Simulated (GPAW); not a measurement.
# Cost against accuracy in the optics of MoS2

Aim: to see which settings the spectrum of MoS2 depends on, and what each costs. The cell comes from an older database entry, whose edges can differ from later determinations, mostly by under a per cent.

Calculated with GPAW 26.7.0; DFT, LDA, plane-wave PAW (GPAW data sets), scalar-relativistic, RPA, optical limit.

The database entry behind the starting cell differs from later determinations by our own check (about 0.3 % long), so it need not match the best structure at ambient conditions.

**1. The structure**

It takes space group P6_3/mmc (No. 194, hexagonal). The conventional cell has a = 3.169 Å, b = 3.169 Å, c = 12.324 Å, α = 90.00°, β = 90.00°, γ = 120.00°. Mo has 6 S at 2.41 Å nearest. Nearest to S lie 3 Mo at 2.41 Å. Farther neighbours and most contacts between anions are not listed.

As a file:

```
Mo S
1.0
     3.16900    0.00000    0.00000
    -1.58450    2.74443    0.00000
     0.00000    0.00000   12.32400
Mo S
2 4
Cartesian
  1.5845 0.9148 9.2430
  0.0000 1.8296 3.0810
  1.5845 0.9148 4.6461
  0.0000 1.8296 10.8081
  1.5845 0.9148 1.5159
  0.0000 1.8296 7.6779
```

**2. Bands for the response**

At the fixed density, many empty bands are solved on the mesh of the response, since the spectrum sums over them.

This step: DFT, LDA, plane-wave PAW (GPAW data sets), scalar-relativistic, bands at fixed density (GPAW 26.7.0).

Input file nscf.py:

```python
from ase.dft.bandgap import bandgap
from gpaw import GPAW, FermiDirac

calc = GPAW('gs.gpw').fixed_density(kpts={'size': (12, 12, 3), 'gamma': True}, nbands=108, convergence={'bands': 102},
                                    occupations=FermiDirac(0.001), txt='nscf.txt')
print('gap (eV)', bandgap(calc, output=None)[0])
print('direct gap (eV)', bandgap(calc, direct=True, output=None)[0])
print('top band over the Fermi level (eV)', min(calc.get_eigenvalues(kpt=k)[101] for k in range(len(calc.get_ibz_k_points()))) - calc.get_fermi_level())
calc.write('full.gpw', mode='all')
```

On the command line:

```
$ OMP_NUM_THREADS=1 python nscf.py
```

Numbers of over 12 decimals in the logs are rounded to 6 here.

Output:

```text
Diagonalizing LCAO Hamiltonian
Converting LCAO to pw mode
convergence criteria:
- Maximum integral of absolute [eigenst]ate change: 4e-08 eV^2 / valence electron
maximum number of iterations: 150

SCF iterations
|iter     |      energy | eigst |  dens |
|iter:   1||             | +3.67 |       |
|iter:   2||             | +2.50 |       |
|iter:   3||             | +1.57 |       |
[...]
|iter:  26||             | -7.10 |       |
|iter:  27||             | -7.39 |       |
|iter:  28||             | -7.60c|       |
SCF steps: 28
  __  _  _
 | _ |_)|_||  |
 |__||  | ||/\| - 26.7.0

Versions:
  Python: 3.12.14
  ASE:    3.29.0
  Numpy:  2.5.5
  Scipy:  1.18.1
  Libxc:  7.0.0

Input parameters:
  mode=PW(ecut=500.0),
  convergence={'bands': 102},
  gpts=array([18, 18, 64]),
  kpts=MonkhorstPack(size=(12, 12, 3), gamma=True),
  maxiter=150,
  nbands=108,
  occupations=Occupations(name='fermi-dirac', width=0.001, fixmagmom=False),
  parallel={},
  xc=XC(name='LDA')

--- standard output ---
gap (eV) 0.809349
direct gap (eV) 1.636143
top band over the Fermi level (eV) 34.839965
```

Wall time 13 min (1 thread of Arm Neoverse V1, shared host); peak memory 0.46 GiB.

Numbers from this step:

* gap on the k-mesh: 0.8093 eV
* direct gap on the mesh: 1.636 eV

**3. Dielectric function, RPA**

Local fields let the induced charge screen the field inside the cell, which as a rule lowers ε, most along directions where the density is uneven.

This step: DFT, LDA, plane-wave PAW (GPAW data sets), scalar-relativistic, RPA, optical limit (GPAW 26.7.0).

Input file df.py:

```python
from gpaw.response.df import DielectricFunction

df = DielectricFunction('full.gpw', frequencies={'type': 'nonlinear', 'domega0': 0.03, 'omega2': 8},
                        ecut=50,
                        eta=0.15,
                        nbands=102,
                        txt='df.txt')
for direction in ['x', 'z']:
    df.get_dielectric_function(xc='RPA', direction=direction, filename=f'df_{direction}.csv')
```

On the command line:

```
$ OMP_NUM_THREADS=1 python df.py
```

Output:

```text
Using integrator: PointIntegrator
NonLinearFrequencyDescriptor(from 0.000 to 99.342 eV, 540 points)
Nonperiodic BCs:  [False False False]
Using integrator: PointIntegrator
NonLinearFrequencyDescriptor(from 0.000 to 99.342 eV, 540 points)
Nonperiodic BCs:  [False False False]

Calculating chi0 body with:
    Ground state adapter containing:
    Number of spins: 1
    Number of kpoints: 432
    Number of irreducible kpoints: 50
    Number of completely occupied states: 26
    Number of partially occupied states: 26

    Linear response parametrization:
    q_c: [0.0, 0.0, 0.0]
[...]
Calculating chi0 optical extensions with:
    Ground state adapter containing:
    Number of spins: 1
    Number of kpoints: 432
    Number of irreducible kpoints: 50
    Number of completely occupied states: 26
    Number of partially occupied states: 26

    Linear response parametrization:
    Number of frequency points: 540
    Planewave cutoff: 50.0
    Number of bands: 102
    Number of planewaves: 81
    Broadening (eta): 0.15
Integrating chi0 head and wings.

Symmetries of q_c:
    Direct symmetries (Uq -> q): 12
    Indirect symmetries (TUq -> q): 0
In total 12 allowed symmetries.

50 groups of equivalent kpoints. 88.425926% reduction.

Integral kind: spectral function wings
```

Wall time 86 s (1 thread); peak memory 0.44 GiB.

Numbers from this step:

| Property | Result |
| --- | --- |
| electronic dielectric constant ε∞, mean over x, y and z (by symmetry where fewer were run) | 11.45 |
| main peak of Im epsilon, first axis | 2.937 eV |

The Im ε has structure finer than the step of the table below, so its rows give means over 0.5 eV, whole bins alone (the curve runs from 0 to 14.0 eV). Peaks (eV: height): E ∥ x 2.94: 21.9; E ∥ z 2.66: 5.13, 7.61: 4.83, 9.48: 7.58.

Values under the direct gap are tails of Lorentzian lines. Im ε against photon energy; means over each step:

```tsv
photon energy (eV)	E ∥ x	E ∥ z
0.5	0.204	0.0449
1.0	0.545	0.110
1.5	1.99	0.257
2.0	6.51	1.08
2.5	16.0	4.62
3.0	20.7	3.92
3.5	14.9	3.21
4.0	14.3	3.23
4.5	12.5	2.76
5.0	10.2	2.59
5.5	8.88	2.72
6.0	6.63	3.00
6.5	5.69	3.00
7.0	4.63	3.49
7.5	3.75	4.40
8.0	2.57	3.79
8.5	2.21	3.46
9.0	2.79	5.26
9.5	3.35	7.31
10.0	3.96	6.95
10.5	4.00	5.89
11.0	3.95	5.76
11.5	3.17	5.23
12.0	2.76	4.01
12.5	2.33	3.29
13.0	2.29	2.53
13.5	1.80	1.83
```

**4. Scissors of 0.4 eV**

The gap is opened by hand; the transitions move up and the static response falls.

Changes to df.py since step 3:

```diff
@@ -6,2 +6,3 @@
                         nbands=102,
+                        eshift=0.4,
                         txt='df.txt')
```

On the command line:

```
$ OMP_NUM_THREADS=1 python df.py
```

Output:

```text
Using integrator: PointIntegrator
NonLinearFrequencyDescriptor(from 0.000 to 99.342 eV, 540 points)
Nonperiodic BCs:  [False False False]
Using integrator: PointIntegrator
NonLinearFrequencyDescriptor(from 0.000 to 99.342 eV, 540 points)
Nonperiodic BCs:  [False False False]

Calculating chi0 body with:
    Ground state adapter containing:
    Number of spins: 1
    Number of kpoints: 432
    Number of irreducible kpoints: 50
    Number of completely occupied states: 26
    Number of partially occupied states: 26

    Linear response parametrization:
    q_c: [0.0, 0.0, 0.0]
[...]
Calculating chi0 optical extensions with:
    Ground state adapter containing:
    Number of spins: 1
    Number of kpoints: 432
    Number of irreducible kpoints: 50
    Number of completely occupied states: 26
    Number of partially occupied states: 26

    Linear response parametrization:
    Number of frequency points: 540
    Planewave cutoff: 50.0
    Number of bands: 102
    Number of planewaves: 81
    Broadening (eta): 0.15
Integrating chi0 head and wings.

Symmetries of q_c:
    Direct symmetries (Uq -> q): 12
    Indirect symmetries (TUq -> q): 0
In total 12 allowed symmetries.

50 groups of equivalent kpoints. 88.425926% reduction.

Integral kind: spectral function wings
```

Wall time 86 s (1 thread); peak memory 0.44 GiB.

Numbers from this step:

| Property | Result |
| --- | --- |
| electronic dielectric constant ε∞, mean over x, y and z (by symmetry where fewer were run) | 10.48 |
| main peak of Im epsilon, first axis | 3.338 eV |

The runs together, line E ∥ x. Table of Im ε, E ∥ x by photon energy; read off at these points:

```tsv
photon energy (eV)	base run	scissors of 0.4 eV
0.00	0	0
0.50	0.199	0.130
1.00	0.522	0.310
1.50	1.75	0.674
2.00	5.85	2.59
2.50	16.2	8.20
2.94	21.9	16.8
3.00	21.6	17.8
3.34	16.1	22.0
3.50	14.3	20.3
4.00	14.9	14.3
4.50	12.3	14.8
5.00	9.75	11.7
5.50	9.13	9.58
6.00	6.62	8.39
6.50	5.85	6.34
7.00	4.65	5.56
7.50	3.73	4.61
8.00	2.46	3.70
8.50	2.20	2.26
9.00	2.79	2.24
9.50	3.30	3.07
10.00	3.99	3.64
10.50	4.08	3.95
11.00	4.00	3.96
11.50	3.07	4.02
12.00	2.80	2.88
12.50	2.24	2.72
13.00	2.34	2.24
13.50	1.75	2.24
```

ε∞ goes from 11.5 to 10.5 and the main peak goes from 2.94 to 3.34 eV, at about the same cost with the bands' step included (this step alone took 86 s, against 86 s).

The Im ε, E ∥ x (base run) has its highest peak at 2.94 eV. 

**5. Scissors of 0.8 eV**

Changes to df.py since step 4:

```diff
@@ -6,3 +6,3 @@
                         nbands=102,
-                        eshift=0.4,
+                        eshift=0.8,
                         txt='df.txt')
```

On the command line:

```
$ OMP_NUM_THREADS=1 python df.py
```

Output:

```text
Using integrator: PointIntegrator
NonLinearFrequencyDescriptor(from 0.000 to 99.342 eV, 540 points)
Nonperiodic BCs:  [False False False]
Using integrator: PointIntegrator
NonLinearFrequencyDescriptor(from 0.000 to 99.342 eV, 540 points)
Nonperiodic BCs:  [False False False]

Calculating chi0 body with:
    Ground state adapter containing:
    Number of spins: 1
    Number of kpoints: 432
    Number of irreducible kpoints: 50
    Number of completely occupied states: 26
    Number of partially occupied states: 26

    Linear response parametrization:
    q_c: [0.0, 0.0, 0.0]
[...]
Calculating chi0 optical extensions with:
    Ground state adapter containing:
    Number of spins: 1
    Number of kpoints: 432
    Number of irreducible kpoints: 50
    Number of completely occupied states: 26
    Number of partially occupied states: 26

    Linear response parametrization:
    Number of frequency points: 540
    Planewave cutoff: 50.0
    Number of bands: 102
    Number of planewaves: 81
    Broadening (eta): 0.15
Integrating chi0 head and wings.

Symmetries of q_c:
    Direct symmetries (Uq -> q): 12
    Indirect symmetries (TUq -> q): 0
In total 12 allowed symmetries.

50 groups of equivalent kpoints. 88.425926% reduction.

Integral kind: spectral function wings
```

Wall time 85 s (1 thread); peak memory 0.44 GiB.

Numbers from this step:

* electronic dielectric constant ε∞, mean over x, y and z (by symmetry where fewer were run): 9.701
* main peak of Im epsilon, first axis: 3.739 eV

The runs together, line E ∥ x. Table of Im ε, E ∥ x by photon energy; read off at these points:

```tsv
photon energy (eV)	base run	scissors of 0.8 eV
0.00	0	0
0.50	0.199	0.0912
1.00	0.522	0.206
1.50	1.75	0.393
2.00	5.85	0.838
2.50	16.2	3.47
2.94	21.9	9.15
3.00	21.6	10.3
3.50	14.3	20.1
3.72	13.9	22.0
4.00	14.9	18.9
4.50	12.3	14.1
5.00	9.75	14.2
5.50	9.13	11.5
6.00	6.62	9.82
6.50	5.85	7.65
7.00	4.65	6.08
7.50	3.73	5.25
8.00	2.46	4.25
8.50	2.20	3.57
9.00	2.79	2.13
9.50	3.30	2.36
10.00	3.99	3.11
10.50	4.08	3.85
11.00	4.00	3.99
11.50	3.07	3.86
12.00	2.80	3.93
12.50	2.24	2.84
13.00	2.34	2.60
13.50	1.75	2.33
```

ε∞ goes from 11.5 to 9.70 and the main peak goes from 2.94 to 3.74 eV, at about the same cost with the bands' step included (this step alone took 85 s, against 86 s).

The Im ε, E ∥ x (base run) has its highest peak at 2.94 eV. 

**6. Scissors of 1.2 eV**

A scissors shift moves all empty bands up rigidly, as a cheap stand-in for the quasiparticle correction.

Changes to df.py since step 5:

```diff
@@ -6,3 +6,3 @@
                         nbands=102,
-                        eshift=0.8,
+                        eshift=1.2,
                         txt='df.txt')
```

On the command line:

```
$ OMP_NUM_THREADS=1 python df.py
```

Output:

```text
Using integrator: PointIntegrator
NonLinearFrequencyDescriptor(from 0.000 to 99.342 eV, 540 points)
Nonperiodic BCs:  [False False False]
Using integrator: PointIntegrator
NonLinearFrequencyDescriptor(from 0.000 to 99.342 eV, 540 points)
Nonperiodic BCs:  [False False False]

Calculating chi0 body with:
    Ground state adapter containing:
    Number of spins: 1
    Number of kpoints: 432
    Number of irreducible kpoints: 50
    Number of completely occupied states: 26
    Number of partially occupied states: 26

    Linear response parametrization:
    q_c: [0.0, 0.0, 0.0]
[...]
Calculating chi0 optical extensions with:
    Ground state adapter containing:
    Number of spins: 1
    Number of kpoints: 432
    Number of irreducible kpoints: 50
    Number of completely occupied states: 26
    Number of partially occupied states: 26

    Linear response parametrization:
    Number of frequency points: 540
    Planewave cutoff: 50.0
    Number of bands: 102
    Number of planewaves: 81
    Broadening (eta): 0.15
Integrating chi0 head and wings.

Symmetries of q_c:
    Direct symmetries (Uq -> q): 12
    Indirect symmetries (TUq -> q): 0
In total 12 allowed symmetries.

50 groups of equivalent kpoints. 88.425926% reduction.

Integral kind: spectral function wings
```

Wall time 86 s (1 thread); peak memory 0.44 GiB.

This step gave:

```
electronic dielectric constant ε∞, mean over x, y and z (by symmetry where fewer were run) : 9.058
main peak of Im epsilon, first axis                                                        : 4.139 eV
```

The runs together, line E ∥ x. Im ε, E ∥ x against photon energy; read off at these points:

```tsv
photon energy (eV)	base run	scissors of 1.2 eV
0.00	0	0
0.50	0.199	0.0670
1.00	0.522	0.147
1.50	1.75	0.263
2.00	5.85	0.471
2.50	16.2	1.05
2.94	21.9	3.73
3.00	21.6	3.97
3.50	14.3	12.0
4.00	14.9	21.6
4.16	14.3	22.1
4.50	12.3	17.1
5.00	9.75	13.9
5.50	9.13	13.8
6.00	6.62	11.5
6.50	5.85	9.75
7.00	4.65	7.24
7.50	3.73	5.93
8.00	2.46	5.01
8.50	2.20	3.96
9.00	2.79	3.23
9.50	3.30	2.12
10.00	3.99	2.47
10.50	4.08	2.98
11.00	4.00	3.92
11.50	3.07	4.04
12.00	2.80	3.87
12.50	2.24	3.72
13.00	2.34	2.87
13.50	1.75	2.48
```

ε∞ goes from 11.5 to 9.06 and the main peak goes from 2.94 to 4.14 eV, at about the same cost with the bands' step included (this step alone took 86 s, against 86 s).

The Im ε, E ∥ x (base run) has its highest peak at 2.94 eV. 

**7. Scissors of 1.6 eV**

Changes to df.py since step 6:

```diff
@@ -6,3 +6,3 @@
                         nbands=102,
-                        eshift=1.2,
+                        eshift=1.6,
                         txt='df.txt')
```

On the command line:

```
$ OMP_NUM_THREADS=1 python df.py
```

Output:

```text
Using integrator: PointIntegrator
NonLinearFrequencyDescriptor(from 0.000 to 99.342 eV, 540 points)
Nonperiodic BCs:  [False False False]
Using integrator: PointIntegrator
NonLinearFrequencyDescriptor(from 0.000 to 99.342 eV, 540 points)
Nonperiodic BCs:  [False False False]

Calculating chi0 body with:
    Ground state adapter containing:
    Number of spins: 1
    Number of kpoints: 432
    Number of irreducible kpoints: 50
    Number of completely occupied states: 26
    Number of partially occupied states: 26

    Linear response parametrization:
    q_c: [0.0, 0.0, 0.0]
[...]
Calculating chi0 optical extensions with:
    Ground state adapter containing:
    Number of spins: 1
    Number of kpoints: 432
    Number of irreducible kpoints: 50
    Number of completely occupied states: 26
    Number of partially occupied states: 26

    Linear response parametrization:
    Number of frequency points: 540
    Planewave cutoff: 50.0
    Number of bands: 102
    Number of planewaves: 81
    Broadening (eta): 0.15
Integrating chi0 head and wings.

Symmetries of q_c:
    Direct symmetries (Uq -> q): 12
    Indirect symmetries (TUq -> q): 0
In total 12 allowed symmetries.

50 groups of equivalent kpoints. 88.425926% reduction.

Integral kind: spectral function wings
```

The job ended after 85 s (1 thread; peak memory 0.44 GiB).

Read-outs, printed or worked out from the files:

```
electronic dielectric constant ε∞, mean over x, y and z (by symmetry where fewer were run) : 8.514
main peak of Im epsilon, first axis                                                        : 4.539 eV
```

The runs together, line E ∥ x. Im ε, E ∥ x against photon energy; read off at these points:

```tsv
photon energy (eV)	base run	scissors of 1.6 eV
0.00	0	0
0.50	0.199	0.0509
1.00	0.522	0.110
1.50	1.75	0.188
2.00	5.85	0.311
2.50	16.2	0.551
2.94	21.9	1.16
3.00	21.6	1.35
3.50	14.3	4.49
4.00	14.9	14.3
4.50	12.3	22.0
4.56	11.9	22.1
5.00	9.75	15.2
5.50	9.13	14.2
6.00	6.62	13.3
6.50	5.85	10.8
7.00	4.65	9.60
7.50	3.73	6.99
8.00	2.46	5.94
8.50	2.20	4.73
9.00	2.79	3.86
9.50	3.30	2.81
10.00	3.99	2.18
10.50	4.08	2.56
11.00	4.00	3.03
11.50	3.07	3.97
12.00	2.80	4.11
12.50	2.24	3.95
13.00	2.34	3.38
13.50	1.75	2.86
```

ε∞ goes from 11.5 to 8.51 and the main peak goes from 2.94 to 4.54 eV, at about the same cost with the bands' step included (this step alone took 85 s, against 86 s).

The Im ε, E ∥ x (base run) has its highest peak at 2.94 eV. 

**8. Scissors of 2 eV**

Changes to df.py since step 7:

```diff
@@ -6,3 +6,3 @@
                         nbands=102,
-                        eshift=1.6,
+                        eshift=2.0,
                         txt='df.txt')
```

On the command line:

```
$ OMP_NUM_THREADS=1 python df.py
```

Output:

```text
Using integrator: PointIntegrator
NonLinearFrequencyDescriptor(from 0.000 to 99.342 eV, 540 points)
Nonperiodic BCs:  [False False False]
Using integrator: PointIntegrator
NonLinearFrequencyDescriptor(from 0.000 to 99.342 eV, 540 points)
Nonperiodic BCs:  [False False False]

Calculating chi0 body with:
    Ground state adapter containing:
    Number of spins: 1
    Number of kpoints: 432
    Number of irreducible kpoints: 50
    Number of completely occupied states: 26
    Number of partially occupied states: 26

    Linear response parametrization:
    q_c: [0.0, 0.0, 0.0]
[...]
Calculating chi0 optical extensions with:
    Ground state adapter containing:
    Number of spins: 1
    Number of kpoints: 432
    Number of irreducible kpoints: 50
    Number of completely occupied states: 26
    Number of partially occupied states: 26

    Linear response parametrization:
    Number of frequency points: 540
    Planewave cutoff: 50.0
    Number of bands: 102
    Number of planewaves: 81
    Broadening (eta): 0.15
Integrating chi0 head and wings.

Symmetries of q_c:
    Direct symmetries (Uq -> q): 12
    Indirect symmetries (TUq -> q): 0
In total 12 allowed symmetries.

50 groups of equivalent kpoints. 88.425926% reduction.

Integral kind: spectral function wings
```

It took 85 s on 1 thread; peak memory 0.44 GiB.

Numbers from this step:

```
electronic dielectric constant ε∞, mean over x, y and z (by symmetry where fewer were run) : 8.048
main peak of Im epsilon, first axis                                                        : 4.935 eV
```

The runs together, line E ∥ x. Table of Im ε, E ∥ x by photon energy; read off at these points:

```tsv
photon energy (eV)	base run	scissors of 2 eV
0.00	0	0
0.50	0.199	0.0397
1.00	0.522	0.0845
1.50	1.75	0.141
2.00	5.85	0.222
2.50	16.2	0.357
2.94	21.9	0.591
3.00	21.6	0.641
3.50	14.3	1.85
4.00	14.9	5.97
4.50	12.3	16.4
4.93	10.4	22.2
5.00	9.75	21.8
5.50	9.13	14.5
6.00	6.62	15.0
6.50	5.85	12.4
7.00	4.65	9.84
7.50	3.73	9.19
8.00	2.46	6.67
8.50	2.20	5.88
9.00	2.79	4.69
9.50	3.30	3.77
10.00	3.99	2.48
10.50	4.08	2.22
11.00	4.00	2.80
11.50	3.07	3.31
12.00	2.80	4.00
12.50	2.24	4.11
13.00	2.34	4.03
13.50	1.75	3.09
```

ε∞ goes from 11.5 to 8.05 and the main peak goes from 2.94 to 4.93 eV, at about the same cost with the bands' step included (this step alone took 85 s, against 86 s).

The Im ε, E ∥ x (base run) has its highest peak at 2.94 eV. 

**9. Cost and result**

Times include the step that made the bands; memory is that of the last step alone.

Times are for 1 thread of Arm Neoverse V1, shared host. The series side by side:

```tsv
no.	run	electronic dielectric constant ε∞, mean over x, y and z (by symmetry where fewer were run)	main peak of Im epsilon, first axis (eV)	time	memory (GiB)
1	dielectric function, RPA	11.45	2.937	15 min	0.44
2	scissors of 0.4 eV	10.48	3.338	15 min	0.44
3	scissors of 0.8 eV	9.701	3.739	15 min	0.44
4	scissors of 1.2 eV	9.058	4.139	15 min	0.44
5	scissors of 1.6 eV	8.514	4.539	15 min	0.44
6	scissors of 2 eV	8.048	4.935	15 min	0.44
```

**10. Summary of results**

```json
{
 "electronic dielectric constant ε∞, mean over x, y and z (by symmetry where fewer were run) (RPA)": "11.5",
 "main peak of Im epsilon, first axis": "2.94 eV"
}
```

**Reading.** ε∞ moves most in “scissors of 2 eV” (-30 %), “scissors of 1.6 eV” (-26 %) and “scissors of 1.2 eV” (-21 %). On the mesh the gap is 0.81 eV and the least direct gap 1.64 eV, so on this mesh the band edges lie at different points. Across the runs of step 9 the electronic dielectric constant ε∞, mean over x, y and z (by symmetry where fewer were run) runs from 8.05 (scissors of 2 eV) to 11.5 (dielectric function, RPA). Excitons and phonon-assisted transitions are missing; LDA gaps are as a rule too small, which pulls the onset down and ε∞ up. The sum runs over mesh points, so small or evenly spaced maxima can still be ripples of the mesh. In this version of GPAW the matrix elements of the optical limit are incomplete, which can lower ε − 1 by up to a tenth where first-row anions or d states rule, and shift it by more in d metals.

[Machine, clock and banner lines and Python warnings are left out of the logs.]

[Logs are printed without paths, hosts, clocks, repeated set-up lines and the standing remarks that a program may print on its own settings, such as how far it seeks lower states.]

[Hosts, paths, dates, database ids (printed as entryN), source tags and the programs' standing remarks are cut or masked in the printed files.]
